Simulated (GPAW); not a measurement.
CrCuO2 (R-3m), Cu K edge of atom 1, with 2 O at 1.85 Å (linear, site symmetry -3m). Method: GPAW, LDA + U (Cr 3.7 eV and Cu 5 eV), full core hole (charged cell), 16-atom cell with 5.9 Å between holes, 3×3×3 k points, dipole transitions, Gaussian full width 1.55 eV up to 4 eV, rising linearly to 3.5 eV at 25 eV.

```xyz
4
Lattice="1.4867 0.8583 5.7000 -1.4867 0.8583 5.7000 0.0000 -1.7167 5.7000" Properties=species:S:1:pos:R:3 pbc="T T T"
Cu    0.0000    0.0000    0.0000
Cr    0.0000    0.0000    8.5500
O     0.0000    0.0000   15.2546
O     0.0000    0.0000    1.8454
```

Energy from the lowest empty level; a common scale on which the isotropic spectrum has a mean of 1 over the first 20 eV.

```
E (eV)  curve 1  curve 2
 -2.00     0.00     0.00
 -1.25     0.00     0.01
 -0.50     0.00     0.12
  0.25     0.01     0.64
  1.00     0.05     1.43
  1.75     0.08     1.36
  2.50     0.09     0.92
  3.25     0.10     0.69
  4.00     0.10     0.64
  4.75     0.11     0.70
  5.50     0.17     0.73
  6.25     0.25     0.46
  7.00     0.34     0.38
  7.75     0.40     0.87
  8.50     0.42     1.51
  9.25     0.41     1.49
 10.00     0.37     1.22
 10.75     0.41     1.49
 11.50     0.67     1.88
 12.25     1.02     1.75
 13.00     1.17     1.28
 13.75     1.16     1.00
 14.50     1.31     0.93
 15.25     1.85     0.89
 16.00     2.68     0.84
 16.75     3.33     0.81
 17.50     3.36     0.78
 18.25     2.78     0.79
 19.00     1.99     0.85
 19.75     1.34     0.85
 20.50     0.94     0.77
 21.25     0.72     0.64
 22.00     0.63     0.55
 22.75     0.63     0.53
 23.50     0.70     0.56
 24.25     0.81     0.59
 25.00     0.91     0.60
 25.75     0.94     0.60
 26.50     0.91     0.59
 27.25     0.84     0.57
 28.00     0.75     0.56
 28.75     0.70     0.57
 29.50     0.71     0.61
 30.25     0.77     0.68
 31.00     0.85     0.79
```

Question: The curves are for the electric vector along different Cartesian axes of the cell as given, averaged over the symmetry-equivalent atoms. Which is which?

Curve 1: along z (c), main maxima 17.2 eV (3.44) and 25.8 eV (0.94). Curve 2: along x (⊥ c) (the other in-plane axis gives the same curve within 3 %), main maxima 1.2 eV (1.52), 5.2 eV (0.75), 8.8 eV (1.60) and 11.8 eV (1.90). A K edge sees empty p states on the absorber. Each direction probes the empty orbitals that point along it. The hole lies in one spin channel, while the script sums the empty states of both and takes the lower zero; where the two channels are split, this blurs and shifts the curve. The script folds with a Gaussian, whereas the core hole's own line is a Lorentzian, so the onset is too steep and the first peak too high.

Measured cost of the runs behind these results (GPAW, LDA+U, spin-polarised, CrCuO2, cutoff 500 eV), all on 2 MPI ranks of Arm Neoverse V1, shared host:

| run | atoms | k-mesh | spectrum's k-mesh | empty bands | core hole | wall time |
| --- | --- | --- | --- | --- | --- | --- |
| SCF | 4 | 10×10×10 | – | – | – | 7.7 min |
| core-level spectrum | 16 | 3×3×3 | 3×3×3 | 127 | FCH | 7.7 min |

[Banner, clock and machine lines of the logs are left out without a mark of their own.]

[Logs are printed without paths, hosts, clocks, repeated set-up lines and the standing remarks that a program may print on its own settings, such as how far it seeks lower states.]

[Hosts, paths, dates, database ids (printed as entryN), source tags and the programs' standing remarks are cut or masked in the printed files.]

[Lists of maxima count a maximum above −3 eV only where it reaches 4 % of the highest in the window and stands out from its surroundings by 2 % of it (1.5 % where it reaches 55 %); shoulders and weaker maxima are passed over, and of the rest the first, up to two pre-edge ones and the few strongest are named.]
